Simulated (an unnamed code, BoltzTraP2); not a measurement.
**Carriers in Cs2Se**

Wanted: the gap, valleys, effective masses and constant-relaxation-time transport of Cs2Se.

Main program and level: unnamed code; DFT LDA, scalar-relativistic, plane waves, PAW.

### Step 1. The structure

It takes space group R-3m (No. 166, trigonal). The conventional cell has a = 5.978 Å, b = 5.978 Å, c = 14.614 Å, α = 90.00°, β = 90.00°, γ = 120.00°. Nearest to Cs lie 4 Se at 3.66 Å. Nearest to Se lie 8 Cs at 3.66 Å. Farther neighbours and most contacts between anions are not listed.

Structure file:

```cif
data_structure
_symmetry_space_group_name_H-M 'P 1'
_symmetry_Int_Tables_number 1
_cell_length_a 5.9701
_cell_length_b 5.9701
_cell_length_c 5.9701
_cell_angle_alpha 60.086
_cell_angle_beta 60.086
_cell_angle_gamma 60.086
_cell_volume 150.76
loop_
_atom_site_label
_atom_site_type_symbol
_atom_site_fract_x
_atom_site_fract_y
_atom_site_fract_z
_atom_site_occupancy
Cs1 Cs 0.74945 0.74945 0.74945 1
Cs2 Cs 0.25055 0.25055 0.25055 1
Se3 Se 0.00000 0.00000 0.00000 1
```

### Step 2. A first look on a coarse mesh

A cheap first run: it tells metal from semiconductor and sets the mesh and the occupations of what follows.

input.yaml

```yaml
crystal:
  lattice:
    - [2.988946, 1.725669, 4.871402]
    - [-2.988946, 1.725669, 4.871402]
    - [0.0, -3.451338, 4.871402]
  atoms:
    - { symbol: Cs, position: [0.74945, 0.74945, 0.74945] }
    - { symbol: Cs, position: [0.25055, 0.25055, 0.25055] }
    - { symbol: Se, position: [1.0, 0.0, 0.0] }
kpoints:
  mp_grid: { grid: [6, 6, 6] }
hamiltonian:
  xc: lda
scf:
  occupations: { method: gaussian, width: 0.1 }
output:
  forces: true
  stress: true
  eigenvalues: true
```

On the command line:

```sh
$ dft run input.yaml --threads 2 --pin off --max-ram 5120MiB --backend cpu --events-out ev --progress --plain --runs-dir out
```

Numbers of over 12 decimals in the logs are rounded to 6 here.

What it wrote:

```text
Engine: dft, aarch64-unknown-linux-gnu
Pseudopotentials: kind: paw
Pseudopotential: Cs, paw, valence charge 9, recommended cutoff 420 eV (normal), Cs.paw
Pseudopotential: Se, paw, valence charge 16, recommended cutoff 420 eV (normal), Se.paw
Functional definition: SPW92
  exchange = slater_x
  correlation = pw_c
Crystal: 3 atoms, lattice volume = 150.758 Å³
Basis set: ecut = 420 eV, 2891 PW (Γ)
Bands: 21, of which v1, the nominal top of the filled ones, is band 17 counted from 1 (16 counted from 0)
Symmetry: 12 space group operations
Space group: R-3m (ITA 166), of the structure as read, at distance tolerance 5.3e-5 Å
k-points: 32 of 216
Non-local potential: Cs, projectors of the file, l = 0: 3, l = 1: 2, l = 2: 2, l = 3: 2
Non-local potential: Se, projectors of the file, l = 0: 2, l = 1: 2, l = 2: 3, l = 3: 1
PAW form: soft (Blöchl's): semilocal exchange-correlation on the pseudo side does not see the compensation charge
PAW frozen core: Cs, regenerated for the run's functional, and the local potential with it (the file was generated under x = pbe(κ = 0.804, μ = 0.219515), c = pbe(β = 0.066725))
PAW frozen core: Se, regenerated for the run's functional, and the local potential with it (the file was generated under x = pbe(κ = 0.804, μ = 0.219515), c = pbe(β = 0.066725))
PAW one-centre angular grid: Cs, 194 points (default); XC on 64 Gauss nodes
PAW one-centre angular grid: Se, 590 points (default); XC on 64 Gauss nodes
Initial density: superposition of atomic densities (neutral atoms: chi_scale 0, normalization atom), corrected by the library's trained network
Initial wavefunctions: pseudopotential atomic-orbital guess
Functional: x = slater, c = lda
SCF iter   1: F=—  HF=-16396.347929 eV  |F-HF|=—  |Δ(HF+E_count)|=         —  Δρ=3.15e-3  dr2=1.19e-2  ethr=1.77e-3  ⟨swp⟩=6.3  Hψ=3327  notcnv=0
preconditioner: auto → Resta (q_TF=auto, 2.129 Å⁻¹)  ε∞=2.9  [insulator: Δε(μ)=1.474 eV  Ē_g=9.804 eV  σ=0.100 eV  W_gap=1.00  n_scr=26 (ndim 8)  ℏωp=13.5 eV  f_vac=0.159  D(μ)=0.00/eV (n_scr^D=0)  ε∞_Penn≈2.9]
SCF iter   2: F=—  HF=-16396.345012 eV  |F-HF|=—  |Δ(HF+E_count)|=   2.92e-3  Δρ=1.75e-3  dr2=3.47e-3  ethr=3.50e-5  ⟨swp⟩=2.0  Hψ=1303  notcnv=0
SCF iter   3: F=—  HF=-16396.344503 eV  |F-HF|=—  |Δ(HF+E_count)|=   5.09e-4  Δρ=2.68e-4  dr2=1.77e-4  ethr=1.02e-5  ⟨swp⟩=1.0  Hψ=672  notcnv=0
SCF iter   4: F=—  HF=-16396.344470 eV  |F-HF|=—  |Δ(HF+E_count)|=   3.32e-5  Δρ=8.60e-5  dr2=1.68e-5  ethr=5.22e-7  ⟨swp⟩=2.0  Hψ=1216  notcnv=0
SCF iter   5: F=—  HF=-16396.344472 eV  |F-HF|=—  |Δ(HF+E_count)|=   1.95e-6  Δρ=3.21e-5  dr2=4.00e-6  ethr=4.94e-8  ⟨swp⟩=2.0  Hψ=1216  notcnv=0
SCF iter   6: F=—  HF=-16396.344474 eV  |F-HF|=—  |Δ(HF+E_count)|=   2.03e-6  Δρ=1.26e-5  dr2=4.82e-7  ethr=1.18e-8  ⟨swp⟩=2.0  Hψ=768  notcnv=0
SCF iter   7: F=-16396.344474 eV  HF=-16396.344474 eV  |F-HF|=8.26e-8  |Δ(HF+E_count)|=   3.62e-7  Δρ=3.20e-6  dr2=3.17e-8  ethr=2.94e-10  ⟨swp⟩=5.9  Hψ=3070  notcnv=0
SCF 1 converged in 7 iterations: F = -16396.344474 eV  dr2 = 3.17e-8
  greatest PAW one-centre occupation: 1.000 electrons in one spin orbital (limit 2), on the Se atom at site 2 (counted from 0), in its partial waves of l = 2
SCF converged after 7 iterations
Free energy (F): -16396.344474 eV
Harris-Foulkes:  -16396.344474 eV  (|F-HF|=8.26e-8)
Internal energy: -16396.344474 eV  (E = F + TS)
E sigma→0 (E₀):  -16396.344474 eV
Fermi energy:    4.438209 eV
--- Per-component energies (eV) ---
  E_band       = -534.360908
  E_kinetic    = 404.806153
  E_local      = -3809.932571  (includes V_loc(G=0)·N_el)
  E_nonlocal   = -524.193149
  E_hartree    = 1790.367934
  E_xc         = -450.010795
  E_vxc        = -352.819268  (∫ρ·V_xc dr)
  E_paw        = -11632.832358  (= ΣΔE_a)
  E_vpaw       = 167.040534  (= ΣTr[D̂ρ^β])
  E_aug_tail   = -0.000615  (compensation charges beyond the density's cutoff)
  E_ewald      = -2177.307549
  E_core_change = 2.758475  (= ΣΔE_core)
  E_smearing   = -0.000000  (= −TS)
  E_closure    = 0.000000  (closes the sum)
  Σ components = -16396.344474   (vs F -16396.344474, Δ=0.00e0)
--- Forces (eV/Å), atoms counted from 1 ---
  atom   1  Cs    -0.00000000     0.00000000     0.00835916
  atom   2  Cs    -0.00000000    -0.00000000    -0.00835916
  atom   3  Se     0.00000000     0.00000000    -0.00000000
  max |Σ_I F_I| component: 5.20e-18 eV/Å
--- Stress (GPa, compression-positive) ---
       -1.462854      -0.000000      -0.000000
       -0.000000      -1.462854      -0.000000
       -0.000000      -0.000000      -1.466278
  P = ⅓ Tr σ = -1.4640 GPa (-14.640 kbar)
--- Band table (eV; the first three rows and the last of 32) ---
  k-point 0: bands = [... 13 lower, -4.2526, 3.1151, 3.1151, 3.1174, 5.2013, 6.9360, 6.9360, 8.9231]
  k-point 1: bands = [... 13 lower, -4.2305, 3.0888, 3.1850, 3.1859, 5.6966, 7.1046, 7.1104, 8.3482]
  k-point 2: bands = [... 13 lower, -4.2413, 3.1808, 3.3331, 3.3346, 6.5807, 7.5395, 7.5602, 7.8857]
  k-point 31: bands = [... 13 lower, -4.2905, 3.2852, 3.4109, 3.4109, 6.9021, 7.8278, 7.8815, 7.8815]
```

Run time: 3.5 s. Hardware: 2 threads of Arm Neoverse V1, shared host; peak memory 0.41 GiB; 6.3 s of CPU time.

This step gave:

- free energy: -16396.3445 eV
- pressure: -1.464 GPa
- energy per atom: -5465.4482 eV
- volume per atom: 50.25 Å³
- VBM k: 0, -0.5, -0.5
- CBM k: 0, 0, 0
- gap on the ground-state mesh: 1.538 eV
- direct gap on the ground-state mesh: 2.084 eV

The cell starts stretched (-1.5 GPa), and the mesh shows a gap of 1.54 eV.

### Step 3. Relaxation

Gaps and masses hang on the geometry, which is therefore relaxed at this level first.

Changes to input.yaml since step 2:

```diff
@@ -14,3 +14,3 @@
 scf:
-  occupations: { method: gaussian, width: 0.1 }
+  occupations: { method: gaussian, width: 0.02 }
 output:
@@ -19 +19,6 @@
   eigenvalues: true
+relax:
+  adjacent_minimum: "off"
+  f_tol: 0.005
+  max_steps: 80
+  cell: { stress_tol: 0.05 }
```

What it wrote:

```text
[...]
Crystal: 3 atoms, lattice volume = 150.758 Å³
Basis set: ecut = 420 eV, 2891 PW (Γ)
Bands: 21, of which v1, the nominal top of the filled ones, is band 17 counted from 1 (16 counted from 0)
Symmetry: 12 space group operations
[...]
k-points: 32 of 216
[...]
SCF iter   1: F=—  HF=-16396.347924 eV  |F-HF|=—  |Δ(HF+E_count)|=         —  Δρ=3.15e-3  dr2=1.19e-2  ethr=1.77e-3  ⟨swp⟩=7.0  Hψ=3492  notcnv=0
[...]
SCF iter   7: F=-16396.344474 eV  HF=-16396.344474 eV  |F-HF|=8.26e-8  |Δ(HF+E_count)|=   3.65e-7  Δρ=3.19e-6  dr2=3.17e-8  ethr=2.94e-10  ⟨swp⟩=5.6  Hψ=2952  notcnv=0
SCF 1 converged in 7 iterations: F = -16396.344474 eV  dr2 = 3.17e-8
[...]
relax step   1: F+E_penalty+E_count = -16396.34447407 eV  Δ(F+E_penalty+E_count) = +0.000e0 eV  max|allowed force component| = 8.359e-3 eV/Å  Δτ_max = 0.0000 Å  P = -1.464 GPa  Ω = 150.758 Å³  (7 SCF iters, dr2 threshold 1.00e-7 eV, accepted)
Crystal: 3 atoms, lattice volume = 143.563 Å³
Basis set: ecut = 420 eV, 2741 PW (Γ)
[...]
iter 1 solved again at ethr=1.63e-5 eV; its pass at ethr=3.10e-3 eV (dr2=5.54e-3 eV) is discarded
[...]
SCF iter   6: F=-16396.399520 eV  HF=-16396.399520 eV  |F-HF|=1.19e-9  |Δ(HF+E_count)|=   2.27e-6  Δρ=2.48e-6  dr2=7.94e-9  ethr=8.82e-10  ⟨swp⟩=7.0  Hψ=3369  notcnv=0
SCF 2 converged in 6 iterations: F = -16396.399520 eV  dr2 = 7.94e-9
relax step   2: F+E_penalty+E_count = -16396.39952002 eV  Δ(F+E_penalty+E_count) = -5.505e-2 eV  max|allowed force component| = 5.776e-3 eV/Å  Δτ_max = 0.0024 Å  P = -0.951 GPa  Ω = 143.563 Å³  energy of the carried Pulay correction = +2.058e-4 eV  (6 SCF iters, dr2 threshold 3.00e-7 eV, accepted)
Crystal: 3 atoms, lattice volume = 131.895 Å³
Basis set: ecut = 420 eV, 2637 PW (Γ)
[...]
SCF iter   5: F=-16396.427797 eV  HF=-16396.427796 eV  |F-HF|=2.18e-7  |Δ(HF+E_count)|=   4.62e-7  Δρ=9.95e-6  dr2=1.59e-7  ethr=8.82e-10  ⟨swp⟩=7.2  Hψ=3431  notcnv=0
SCF 3 converged in 5 iterations: F = -16396.427797 eV  dr2 = 1.59e-7
relax step   3: F+E_penalty+E_count = -16396.42779661 eV  Δ(F+E_penalty+E_count) = -2.828e-2 eV  max|allowed force component| = 1.492e-3 eV/Å  Δτ_max = 0.0046 Å  P = +0.283 GPa  Ω = 131.895 Å³  energy of the carried Pulay correction = +5.618e-4 eV  (5 SCF iters, dr2 threshold 3.00e-7 eV, accepted)
[...]
relax step   4: F+E_penalty+E_count = -16396.42962951 eV  Δ(F+E_penalty+E_count) = -1.833e-3 eV  max|allowed force component| = 1.093e-3 eV/Å  Δτ_max = 0.0009 Å  P = -0.034 GPa  Ω = 134.401 Å³  energy of the carried Pulay correction = +4.829e-4 eV  (5 SCF iters, dr2 threshold 2.19e-7 eV, accepted)
[...]
SCF iter   1: F=—  HF=-16396.429167 eV  |F-HF|=—  |Δ(HF+E_count)|=         —  Δρ=3.86e-5  dr2=3.24e-7  ethr=5.79e-7  ⟨swp⟩=3.2  Hψ=5316  notcnv=0
eigensolver tolerance schedule: the retry pair's looser diagonalisation over-reported the residual by 605.66 of it (diagonalisation noise at 0.13 of the residual, at the tolerance the schedule requests for it); recorded, not acted on — ethr = c·dr2/N_el stays at c = 1.0e-1
[...]
SCF iter   2: F=—  HF=-16396.429167 eV  |F-HF|=—  |Δ(HF+E_count)|=   7.12e-7  Δρ=2.07e-5  dr2=1.20e-7  ethr=9.54e-10  ⟨swp⟩=2.0  Hψ=1216  notcnv=0
[...]
SCF iter   6: F=-16396.429168 eV  HF=-16396.429168 eV  |F-HF|=7.28e-12  |Δ(HF+E_count)|=    0.00e0  Δρ=3.35e-8  dr2=7.00e-13  ethr=1.00e-12  ⟨swp⟩=5.2  Hψ=2927  notcnv=0
SCF 5 converged in 6 iterations: F = -16396.429168 eV  dr2 = 7.00e-13
relax step   5: F+E_penalty+E_count = -16396.42916755 eV  Δ(F+E_penalty+E_count) = +4.620e-4 eV  max|allowed force component| = 1.094e-3 eV/Å  Δτ_max = 0.0000 Å  P = -0.034 GPa  Ω = 134.401 Å³  stress off target by 3.57e-2 GPa  SCF on the basis re-selected at this cell (its energy is not comparable with the rows above)  (6 SCF iters)
basis re-selected at this cell: Δ(F+E_penalty+E_count) = +4.620e-4 eV, ΔP = -0.000 GPa vs the last step (what re-selecting the basis moved, of the pressure what is left beyond the Pulay correction that the steps carried, after the strain that the cell walked since its last selection, with what the two solves' SCF thresholds leave and, on support functions, any second-order correction that the steps lacked; it is no m [...]
SCF converged after 6 iterations
Free energy (F): -16396.429168 eV
[...]
Internal energy: -16396.429168 eV  (E = F + TS)
E sigma→0 (E₀):  -16396.429168 eV
Fermi energy:    5.432738 eV
[...]
--- Forces (eV/Å), atoms counted from 1 ---
  atom   1  Cs    -0.00000000    -0.00000000     0.00109365
  atom   2  Cs     0.00000000     0.00000000    -0.00109365
  atom   3  Se     0.00000000     0.00000000     0.00000000
  max |Σ_I F_I| component: 4.63e-18 eV/Å
--- Stress (GPa, compression-positive) ---
       -0.035704       0.000000      -0.000000
        0.000000      -0.035704       0.000000
       -0.000000      -0.000000      -0.030786
  P = ⅓ Tr σ = -0.0341 GPa (-0.341 kbar)
--- Band table (eV; the first three rows and the last of 32) ---
  k-point 0: bands = [... 13 lower, -3.1560, 3.8278, 3.8278, 3.8289, 6.2920, 7.7698, 7.7698, 10.1362]
  k-point 1: bands = [... 13 lower, -3.1146, 3.8368, 3.9213, 3.9220, 6.8335, 7.9806, 7.9826, 9.4599]
  k-point 2: bands = [... 13 lower, -3.1125, 4.0224, 4.1245, 4.1247, 7.6956, 8.5077, 8.5152, 9.0803]
  k-point 31: bands = [... 13 lower, -3.1600, 4.1876, 4.2359, 4.2359, 7.8539, 8.8683, 8.8683, 9.2503]
--- Relaxed structure (4 steps of the walk, 4 accepted, 1 SCFs on fresh bases) ---
  F+E_penalty+E_count = -16396.42916755 eV   max|allowed force component| = 1.094e-3 eV/Å   (the final SCF, on the basis selected at the relaxed cell)
  cell:  # Å, volume = 134.4008 Å³
    - [2.875848, 1.660371, 4.691152]
    - [-2.875848, 1.660371, 4.691152]
    - [0, -3.320743, 4.691152]
  atoms:
    - { symbol: Cs, position: [0.749861, 0.749861, 0.749861] }
    - { symbol: Cs, position: [0.250139, 0.250139, 0.250139] }
    - { symbol: Se, position: [1.0, 0.0, 0.0] }
```

Wall time 17 s (2 threads); peak memory 0.44 GiB; 32 s of CPU time.

The steps of the relaxation:

| step | energy less that of the first step (eV) | largest force component (eV/Å) | pressure (GPa) | volume (Å³) |
| --- | --- | --- | --- | --- |
| 1 | 0.0000 | 0.0084 | -1.46 | 150.76 |
| 2 | -0.0550 | 0.0058 | -0.95 | 143.56 |
| 3 | -0.0833 | 0.0015 | 0.28 | 131.90 |
| 4 | -0.0852 | 0.0011 | -0.03 | 134.40 |
| 5* | -0.0847 | 0.0011 | -0.03 | 134.40 |

Relaxation steps marked * repeat the geometry before them on a plane-wave basis chosen anew for their cell, so energy and pressure can jump there.

Forces are held to the 12 operations that the run works with; a distortion that breaks them can't arise in this run.

| cell as run | before | after | change |
| --- | --- | --- | --- |
| a (Å) | 5.970 | 5.748 | -3.7 % |
| b (Å) | 5.970 | 5.748 | -3.7 % |
| c (Å) | 5.970 | 5.748 | -3.7 % |
| α (°) | 60.09 | 60.05 | -0.1 % |
| β (°) | 60.09 | 60.05 | -0.1 % |
| γ (°) | 60.09 | 60.05 | -0.1 % |
| volume (Å³/atom) | 50.25 | 44.80 | -10.9 % |

Final coordinates:

```cif
data_structure
_symmetry_space_group_name_H-M 'P 1'
_symmetry_Int_Tables_number 1
_cell_length_a 5.7475
_cell_length_b 5.7475
_cell_length_c 5.7475
_cell_angle_alpha 60.048
_cell_angle_beta 60.048
_cell_angle_gamma 60.048
_cell_volume 134.40
loop_
_atom_site_label
_atom_site_type_symbol
_atom_site_fract_x
_atom_site_fract_y
_atom_site_fract_z
_atom_site_occupancy
Cs1 Cs 0.74986 0.74986 0.74986 1
Cs2 Cs 0.25014 0.25014 0.25014 1
Se3 Se 0.00000 0.00000 0.00000 1
```

Numbers from this step:

- free energy: -16396.4292 eV
- pressure: -0.03406 GPa
- energy per atom: -5465.4764 eV
- volume per atom: 44.80 Å³
- gap on the ground-state mesh: 1.719 eV
- direct gap on the ground-state mesh: 2.425 eV

The relaxation ends with a largest force component of 0.0011 eV/Å and a pressure of -0.03 GPa.

### Step 4. Relaxation

This relaxation starts from the cell in which the run before ended, with a plane-wave basis chosen for that cell.

input.yaml, the sections that differ from step 3:

```yaml
crystal:
  lattice:
    - [2.8758477687, 1.6603714834, 4.6911516908]
    - [-2.8758477687, 1.6603714834, 4.6911516908]
    - [0.0, -3.3207429668, 4.6911516908]
  atoms:
    - { symbol: Cs, position: [0.7498612266, 0.7498612266, 0.7498612266] }
    - { symbol: Cs, position: [0.2501387734, 0.2501387734, 0.2501387734] }
    - { symbol: Se, position: [1.0, 0.0, 0.0] }
# kpoints, hamiltonian, scf, output, relax: as in step 3
```

What it wrote:

```text
[...]
Crystal: 3 atoms, lattice volume = 134.401 Å³
Basis set: ecut = 420 eV, 2685 PW (Γ)
Bands: 21, of which v1, the nominal top of the filled ones, is band 17 counted from 1 (16 counted from 0)
Symmetry: 12 space group operations
[...]
k-points: 32 of 216
[...]
--- Relaxed structure (1 steps of the walk, 1 accepted, 1 SCFs on fresh bases) ---
[...]
cell:  # Å, volume = 134.4008 Å³
    - [2.875848, 1.660371, 4.6911516908]
    - [-2.875848, 1.660371, 4.6911516908]
    - [0.0, -3.320743, 4.6911516908]
  atoms:
    - { symbol: Cs, position: [0.7498612266, 0.7498612266, 0.7498612266] }
    - { symbol: Cs, position: [0.2501387734, 0.2501387734, 0.2501387734] }
    - { symbol: Se, position: [1.0, 0.0, -5.551115123125783e-17] }
[key lines of the parts left out:]
SCF converged after 5 iterations
Free energy (F): -16396.429168 eV
Fermi energy:    5.432737 eV
P = ⅓ Tr σ = -0.0341 GPa (-0.341 kbar)
```

The job ended after 5.8 s (2 threads; peak memory 0.42 GiB; 11 s of CPU time).

Little changed from the start: no atom moved by 0.005 Å and no cell edge by 0.1 %.

Numbers from this step:

```
pressure : -0.03407 GPa
```

### Step 5. Tight relaxation

The runs that follow take small differences, which need a base closer to rest than an ordinary relaxation gives.

Changes to input.yaml since step 4:

```diff
@@ -14,3 +14,3 @@
 scf:
-  occupations: { method: gaussian, width: 0.02 }
+  occupations: { method: fixed }
 output:
@@ -21,4 +21,4 @@
   adjacent_minimum: "off"
-  f_tol: 0.005
-  max_steps: 80
-  cell: { stress_tol: 0.05 }
+  f_tol: 0.001
+  max_steps: 60
+  cell: { stress_tol: 0.01 }
```

What it wrote:

```text
[...]
Crystal: 3 atoms, lattice volume = 134.401 Å³
Basis set: ecut = 420 eV, 2685 PW (Γ)
Bands: 21, of which v1, the nominal top of the filled ones, is band 17 counted from 1 (16 counted from 0)
Symmetry: 12 space group operations
[...]
k-points: 32 of 216
[...]
--- Relaxed structure (3 steps of the walk, 3 accepted, 1 SCFs on fresh bases) ---
[...]
cell:  # Å, volume = 134.1137 Å³
    - [2.873401, 1.658959, 4.689107]
    - [-2.873401, 1.658959, 4.689107]
    - [-4.46763586575034e-19, -3.317917, 4.689107]
  atoms:
    - { symbol: Cs, position: [0.749928, 0.749928, 0.749928] }
    - { symbol: Cs, position: [0.250072, 0.250072, 0.250072] }
    - { symbol: Se, position: [1.000000, -5.551115123125783e-17, 0.0] }
[key lines of the parts left out:]
SCF converged after 5 iterations
Free energy (F): -16396.429201 eV
Fermi energy:    4.591315 eV
P = ⅓ Tr σ = 0.0006 GPa (0.006 kbar)
```

Elapsed: 11 s, on 2 threads; peak memory 0.42 GiB.

Little changed from the start: no atom moved by 0.005 Å and no cell edge by 0.1 %.

Numbers from this step:

```
pressure                            : 6.26e-4 GPa
volume per atom                     : 44.70 Å³
gap on the ground-state mesh        : 1.722 eV
direct gap on the ground-state mesh : 2.424 eV
```

(Part 1 of 3 ends here.)

[Launcher and loader lines and one remark on files are left out of these logs.]

[Logs are printed without paths, hosts, clocks, repeated set-up lines and the standing remarks that a program may print on its own settings, such as how far it seeks lower states.]

[Hosts, paths, dates, database ids (printed as entryN), source tags and the programs' standing remarks are cut or masked in the printed files.]
